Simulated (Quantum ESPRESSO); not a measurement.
# FeAgO2: which magnetic order is lowest

Wanted: the moments of FeAgO2 and the energy of each order that was tried.

Program: Quantum ESPRESSO 7.5. Level of theory: LDA with U = 4.5 eV on Fe d (ortho-atomic projectors); plane waves with GBRV 1.5 LDA potentials, no spin-orbit coupling. Results are calculated unless marked as measured.

## (1) The structure

Symmetry: R-3m, No. 166, trigonal system. Conventional cell: a = 3.039 Å, b = 3.039 Å, c = 18.590 Å, α = 90.00°, β = 90.00°, γ = 120.00°. Fe has 6 O at 2.04 Å nearest. Nearest to Ag lie 2 O at 2.07 Å. O has 3 Fe at 2.04 Å and 1 Ag at 2.07 Å nearest. Farther neighbours and most contacts between anions are not listed.

The cell comes from the Crystallography Open Database.

## (2) Run 1 (ferro +)

The signs are those of the starting moments on the seeded atoms, the atoms that are given a moment.

pw.in

```
&CONTROL
  calculation = 'scf'
  prefix = 'pwscf'
  outdir = './tmp'
  pseudo_dir = './pseudo'
  disk_io = 'nowf'
/
&SYSTEM
  ibrav = 0
  nat = 4
  ntyp = 3
  ecutwfc = 40
  ecutrho = 280
  nbnd = 34
  occupations = 'smearing'
  smearing = 'fd'
  degauss = 0.00367493
  nspin = 2
  starting_magnetization(1) = 0.25
  starting_magnetization(2) = 0
  starting_magnetization(3) = 0
/
&ELECTRONS
  conv_thr = 8d-09
  electron_maxstep = 150
  mixing_beta = 0.3
/
ATOMIC_SPECIES
Fe     55.8450 fe_lda_v1.5.uspp.F.UPF
Ag    107.8682 ag_lda_v1.4.uspp.F.UPF
O      15.9990 o_lda_v1.2.uspp.F.UPF
CELL_PARAMETERS angstrom
   1.5195500000    0.8773126015    6.1966666667
  -1.5195500000    0.8773126015    6.1966666667
   0.0000000000   -1.7546252031    6.1966666667
ATOMIC_POSITIONS crystal
Fe      0.5000000000    0.5000000000    0.5000000000
Ag      0.0000000000    0.0000000000    0.0000000000
O       0.1112000000    0.1112000000    0.1112000000
O       0.8888000000    0.8888000000    0.8888000000
K_POINTS automatic
8 8 8 0 0 0
HUBBARD {ortho-atomic}
U Fe-3d 4.5000
```

Started as:

```console
$ OMP_NUM_THREADS=1 mpirun -n 4 pw.x -nk 4 -in pw.in > pw.out
```

Output:

```text
Program PWSCF v.7.5 starts

     Message from routine setup:
     using ibrav=0 with symmetry is DISCOURAGED, use correct ibrav instead

     K-points division:     npool     =       4
     Subspace diagonalization in iterative solution of the eigenvalue problem:

     G-vector sticks info
     --------------------
     sticks:   dense  smooth     PW     G-vecs:    dense   smooth      PW
     Sum        1513     865    297                26475    11465    2301

     Using Slab Decomposition

     bravais-lattice index     =            0
     lattice parameter (alat)  =      12.1704  a.u.
     unit-cell volume          =     334.4840 (a.u.)^3
     number of atoms/cell      =            4
     number of atomic types    =            3
     number of electrons       =        47.00
     number of Kohn-Sham states=           34
     kinetic-energy cutoff     =      40.0000  Ry
     charge density cutoff     =     280.0000  Ry
     scf convergence threshold =      8.0E-09
     mixing beta               =       0.3000
     number of iterations used =            8  plain     mixing
     Exchange-correlation= SLA  PZ   NOGX NOGC
                           (   1   1   0   0   0   0   0)
     Hubbard projectors: ortho-atomic
     Hubbard parameters of DFT+U (Dudarev formulation) in eV:
     U(Fe-3d) =  4.5000

     Internal variables: lda_plus_u =T, lda_plus_u_kind = 0

     Internal variables: orbital_resolved =F, hub_pot_fix =F, apply_U = F

     celldm(1)=  12.170392  celldm(2)=   0.000000  celldm(3)=   0.000000
     celldm(4)=   0.000000  celldm(5)=   0.000000  celldm(6)=   0.000000

     crystal axes: (cart. coord. in units of alat)
               a(1) = (   0.235944   0.136222   0.962171 )
               a(2) = (  -0.235944   0.136222   0.962171 )
               a(3) = (   0.000000  -0.272445   0.962171 )

     reciprocal axes: (cart. coord. in units 2 pi/alat)
               b(1) = (  2.119145  1.223489  0.346439 )
               b(2) = ( -2.119145  1.223489  0.346439 )
               b(3) = (  0.000000 -2.446978  0.346439 )

     PseudoPot. # 1 for Fe read from file:
     fe_lda_v1.5.uspp.F.UPF
     Pseudo is Ultrasoft + core correction, Zval = 16.0
     Generated by new atomic code, or converted to UPF format
     Using radial grid of  861 points,  6 beta functions with:
                l(1) =   0
                l(2) =   0
                l(3) =   1
                l(4) =   1
                l(5) =   2
                l(6) =   2
     Q(r) pseudized with  8 coefficients,  rinner =    1.000   1.000   1.000
                                                       1.000   1.000

     PseudoPot. # 2 for Ag read from file:
     ag_lda_v1.4.uspp.F.UPF
     Pseudo is Ultrasoft + core correction, Zval = 19.0
     Generated by new atomic code, or converted to UPF format
     Using radial grid of  887 points,  6 beta functions with:
                l(1) =   0
                l(2) =   0
                l(3) =   1
                l(4) =   1
                l(5) =   2
                l(6) =   2
     Q(r) pseudized with  6 coefficients,  rinner =    1.300   1.300   1.300
                                                       1.300   1.300

     PseudoPot. # 3 for O  read from file:
     o_lda_v1.2.uspp.F.UPF
     Pseudo is Ultrasoft + core correction, Zval =  6.0
     Generated by new atomic code, or converted to UPF format
     Using radial grid of  737 points,  5 beta functions with:
                l(1) =   0
                l(2) =   0
                l(3) =   1
                l(4) =   1
                l(5) =   2
     Q(r) pseudized with  8 coefficients,  rinner =    0.900   0.900   0.900
                                                       0.900   0.900

     atomic species   valence    mass     pseudopotential
     Fe               16.00    55.84500     Fe( 1.00)
     Ag               19.00   107.86820     Ag( 1.00)
     O                 6.00    15.99900     O ( 1.00)

     Starting magnetic structure
     atomic species   magnetization
     Fe              0.250
     Ag              0.000
     O               0.000

     12 Sym. Ops., with inversion, found

   Cartesian axes

     site n.     atom                  positions (alat units)
         1        Fe     tau(   1) = (   0.0000000  -0.0000000   1.4432571  )
         2        Ag     tau(   2) = (   0.0000000   0.0000000   0.0000000  )
         3        O      tau(   3) = (   0.0000000  -0.0000000   0.3209804  )
         4        O      tau(   4) = (  -0.0000000  -0.0000000   2.5655338  )

     number of k points=    65  Fermi-Dirac smearing, width (Ry)=  0.0037
                       cart. coord. in units 2pi/alat
        k(    1) = (   0.0000000   0.0000000   0.0000000), wk =   0.0019531
        k(    2) = (   0.0000000  -0.3058723   0.0433048), wk =   0.0117188
        k(    3) = (   0.0000000  -0.6117445   0.0866097), wk =   0.0117188
        k(    4) = (   0.0000000  -0.9176168   0.1299145), wk =   0.0117188
        k(    5) = (   0.0000000   1.2234890  -0.1732193), wk =   0.0058594
        [... 60 further k-points ...]

     Dense  grid:    26475 G-vectors     FFT dimensions: (  72,  72,  72)

     Smooth grid:    11465 G-vectors     FFT dimensions: (  50,  50,  50)

     Check: negative core charge=   -0.000026
     Generating pointlists ...
     new r_m :   0.1304 (alat units)  1.5864 (a.u.) for type    1
     new r_m :   0.1324 (alat units)  1.6114 (a.u.) for type    2
     new r_m :   0.1304 (alat units)  1.5864 (a.u.) for type    3

     Initial potential from superposition of free atoms

     starting charge      45.5000, renormalised to      47.0000

     STARTING HUBBARD OCCUPATIONS:

     =================== HUBBARD OCCUPATIONS ===================
     ------------------------ ATOM    1 ------------------------
     Tr[ns(  1)] (up, down, total) =   5.00000  0.00000  5.00000
     Atomic magnetic moment for atom   1 =   5.00000
     [... lines left out ...]
     Number of occupied Hubbard levels =    5.0000

     Atomic wfc used for Hubbard projectors are orthogonalized

     Starting wfcs are   34 randomized atomic wfcs

     Self-consistent Calculation

     iteration #  1     ecut=    40.00 Ry     beta= 0.30
     Davidson diagonalization with overlap
     ethr =  1.00E-02,  avg # of iterations =  5.5

     =================== HUBBARD OCCUPATIONS ===================
     ------------------------ ATOM    1 ------------------------
     Tr[ns(  1)] (up, down, total) =   4.95763  4.68035  9.63798
     Atomic magnetic moment for atom   1 =   0.27728
     [... lines left out ...]
     Number of occupied Hubbard levels =    9.6380

     total energy              =    -593.60785600 Ry
     estimated scf accuracy    <      39.77185143 Ry

     total magnetization       =     0.26 Bohr mag/cell
     absolute magnetization    =     0.69 Bohr mag/cell

     iteration #  2     ecut=    40.00 Ry     beta= 0.30
     Davidson diagonalization with overlap
     ethr =  1.00E-02,  avg # of iterations =  3.9

     total energy              =    -605.97140357 Ry
     estimated scf accuracy    <      95.25934890 Ry

     total magnetization       =     0.11 Bohr mag/cell
     absolute magnetization    =     0.16 Bohr mag/cell

     iteration #  3     ecut=    40.00 Ry     beta= 0.30
     Davidson diagonalization with overlap
     ethr =  1.00E-02,  avg # of iterations =  4.3

     total energy              =    -609.82283302 Ry
     estimated scf accuracy    <       8.61540561 Ry

     total magnetization       =     3.00 Bohr mag/cell
     absolute magnetization    =     3.08 Bohr mag/cell

     [... further iterations left out ...]

     iteration # 16     ecut=    40.00 Ry     beta= 0.30
     Davidson diagonalization with overlap
     ethr =  9.36E-08,  avg # of iterations =  2.1

     total energy              =    -610.39313799 Ry
     estimated scf accuracy    <       0.00002088 Ry

     total magnetization       =     5.00 Bohr mag/cell
     absolute magnetization    =     5.00 Bohr mag/cell

     iteration # 17     ecut=    40.00 Ry     beta= 0.30
     Davidson diagonalization with overlap
     ethr =  4.44E-08,  avg # of iterations =  1.0

     total energy              =    -610.39314023 Ry
     estimated scf accuracy    <       0.00000059 Ry

     total magnetization       =     5.00 Bohr mag/cell
     absolute magnetization    =     5.00 Bohr mag/cell

     iteration # 18     ecut=    40.00 Ry     beta= 0.30
     Davidson diagonalization with overlap
     ethr =  1.24E-09,  avg # of iterations =  1.6

     total energy              =    -610.39314024 Ry
     estimated scf accuracy    <       0.00000023 Ry

     total magnetization       =     5.00 Bohr mag/cell
     absolute magnetization    =     5.00 Bohr mag/cell

     iteration # 19     ecut=    40.00 Ry     beta= 0.30
     Davidson diagonalization with overlap
     ethr =  4.94E-10,  avg # of iterations =  1.5

     Magnetic moment per site  (integrated on atomic sphere of radius R)
     atom   1 (R=0.130)  charge= 13.0773  magn=  3.9677
     atom   2 (R=0.132)  charge= 15.3316  magn=  0.0409
     atom   3 (R=0.130)  charge=  5.5549  magn=  0.2900
     atom   4 (R=0.130)  charge=  5.5549  magn=  0.2900

     End of self-consistent calculation

     =================== HUBBARD OCCUPATIONS ===================
     ------------------------ ATOM    1 ------------------------
     Tr[ns(  1)] (up, down, total) =   4.97879  0.73167  5.71046
     Atomic magnetic moment for atom   1 =   4.24711
     [... lines left out ...]
     Number of occupied Hubbard levels =    5.7105

     Number of k-points >= 100: set verbosity='high' to print the bands.

     the Fermi energy is    11.7849 ev

!    total energy              =    -610.39314027 Ry
     estimated scf accuracy    <          4.0E-09 Ry
     smearing contrib. (-TS)   =      -0.00000017 Ry
     internal energy E=F+TS    =    -610.39314010 Ry

     The total energy is F=E-TS. E is the sum of the following terms:
     one-electron contribution =    -318.69615057 Ry
     hartree contribution      =     180.00428828 Ry
     xc contribution           =     -71.72855401 Ry
     ewald contribution        =    -400.07170684 Ry
     Hubbard energy            =       0.09898304 Ry

     total magnetization       =     5.00 Bohr mag/cell
     absolute magnetization    =     5.00 Bohr mag/cell

     convergence has been achieved in  19 iterations

=------------------------------------------------------------------------------=
   JOB DONE.
=------------------------------------------------------------------------------=
```

The job ended after 2.2 min (4 MPI ranks of Arm Neoverse V2, shared host; peak memory 0.57 GiB; 8.7 min of CPU time).

Spin moment in the atom's sphere by atom:

```tsv
atom	spin moment in the atom's sphere (μB)
Fe1	3.97
Ag2	0.04
O3	0.29
O4	0.29
```

Numbers from this step:

```
smearing term TS       : 2.32e-6 eV
magnetization          : 5 μB
absolute magnetization : 5.001 μB
final state            : ferromagnetic
```

Spin density in the ac plane of the conventional cell at fractional y = 0.000, with atoms of Fe and Ag and O within 0.2 Å of it.

Ten even steps from '_' (0.00 × 1e0 e/Å³) to '@' (5.79 × 1e0 e/Å³), each cell a mean:
```
____________________________
____________________________
____________________________
____________________________
____________________________
____________________________
____________________________
____________________________
____________________________
____________________________
____________________________
@@##--________________..--%%
**==..__________________::++
____________________________
____________________________
____________________________
____________________________
____________________________
____________________________
____________________________
____________________________
____________________________
____________________________
____________________________
```
Columns run along a (3.0 Å), rows up along c (18.6 Å), edges of the conventional cell, whose origin can differ from the input's. Atoms in or near the plane, at fractional coordinates: Fe at (0.00, 0.50), Ag at (0.00, 0.00), O at (0.00, 0.11), O at (0.00, 0.89).

Valence density in the ac plane of the conventional cell at fractional y = 0.000, with atoms of Fe and Ag and O within 0.2 Å of it. It is the smooth field of the valence electrons, not physical close to the nuclei.

Ten steps, logarithmic in the rise over the least value, from '0' (0 e/Å³) to '9' (15 e/Å³), each cell a mean:
```
88753210124688
44321000011234
87642110123567
54432222222345
00012233321100
00001222221000
00000111110000
00112334332110
00012233322100
00000111110000
22112222221122
99852222223589
98742222223579
11111222221111
00001111110000
00112334332110
00012233322100
00000111110000
00011233221000
11112233321111
66532222222456
77642100113567
44321000011234
99864211124789
```
Columns run along a (3.0 Å), rows up along c (18.6 Å), edges of the conventional cell, whose origin can differ from the input's. Atoms in or near the plane, at fractional coordinates: Fe at (0.00, 0.50), Ag at (0.00, 0.00), O at (0.00, 0.11), O at (0.00, 0.89).

(Continued in part 2 of 2.)

[Logs and program files are shortened in this print: banners, set-up blocks, solver, clock and traceback lines can be left out without a mark of their own.]

[Logs are printed without paths, hosts, clocks, repeated set-up lines and the standing remarks that a program may print on its own settings, such as how far it seeks lower states.]

[Hosts, paths, dates, database ids (printed as entryN), source tags and the programs' standing remarks are cut or masked in the printed files.]

[Where a cell is said to come from a database of computed structures, the database is the Materials Project.]
